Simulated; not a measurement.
## Liquid Al2O3 at 2363 K (110 atoms): a reference run and its variants

Density of this cell: 2.93 g/cm³. The cell holds 110 atoms: 44 Al and 66 O. Its edges and angles: a = 10.829 Å, b = 10.829 Å, c = 10.829 Å, α = 90.0°, β = 90.0°, γ = 90.0°. 110 atoms (44 Al, 66 O) placed at random at 2.93 g/cm³, melted at 4500 K for 20 ps at fixed volume with the Morse and Coulomb pair potential with partial charges (Pedone, Malavasi, Menziani, Cormack and Segre, J. Phys. Chem. B 110, 11780 (2006)). Snapshot at the end of a hold of 20 ps at 2363 K and fixed volume.

Geometry: as built.

Reference run: Kohn-Sham DFT, PBE, PAW (set soft_2), plane waves, cutoff 420 eV, Γ point, fermi-dirac smearing of 0.204 eV.

* r.m.s. force component: 2.069 eV/Å
* pressure: 1.827 GPa
* spacing of highest filled and lowest empty level: 1.225 eV
* SCF cycles: 10
* time: 9.8 s on 4 threads of Intel Xeon 6975P-C (Granite Rapids), shared host

Q: Estimate how much each variant changes the results, and its time and memory.
- functional r2SCAN (500 eV)
- accuracy high
- k-mesh 2×2×2
- cutoff 200 eV

Each row is set against the plane-wave reference (Kohn-Sham DFT, PBE, PAW (set soft_2), plane waves; r.m.s. force component 2.07 eV/Å). Energies are set beside the reference only for runs with its functional, potentials and electron count. The program adds a Pulay correction for the finite basis to its stress, so pressure follows the cutoff otherwise than in a code without one. Times are for 4 threads of Intel Xeon 6975P-C (Granite Rapids), shared host. The reference's time includes ELF and grids, which some other runs skip.

| run | Δ force, r.m.s. (meV/Å) | share of r.m.s. force (%) | Δ energy (meV/atom) | Δ pressure (GPa) | Δ gap (eV) | cycles | time | host memory (GiB) |
| --- | --- | --- | --- | --- | --- | --- | --- | --- |
| reference | - | - | - | - | - | 10 | 9.8 s | 1.7 |
| functional r2SCAN (500 eV) | 128 | 6.17 | - | -5.22 | 0.430 | 10 | 22 s | 3.4 |
| accuracy high | 0.014 | 7.0e-4 | 0 | 0 | 1.0e-4 | 13 | 11 s | 1.9 |
| k-mesh 2×2×2 | 14.0 | 0.676 | -1.76 | -0.0048 | - | 10 | 81 s | 6.2 |
| cutoff 200 eV | 501 | 24.2 | 3928 | 6.99 | - | 14 | 5.3 s | 0.86 |

The change to functional r2SCAN (500 eV) moves the forces by 128 meV/Å r.m.s. (6.2 %). Among numerical settings the force difference runs from 0.014 meV/Å (accuracy high) to 501 meV/Å (cutoff 200 eV). 

[Hosts, paths, dates, database ids (printed as entryN), source tags and the programs' standing remarks are cut or masked in the printed files.]
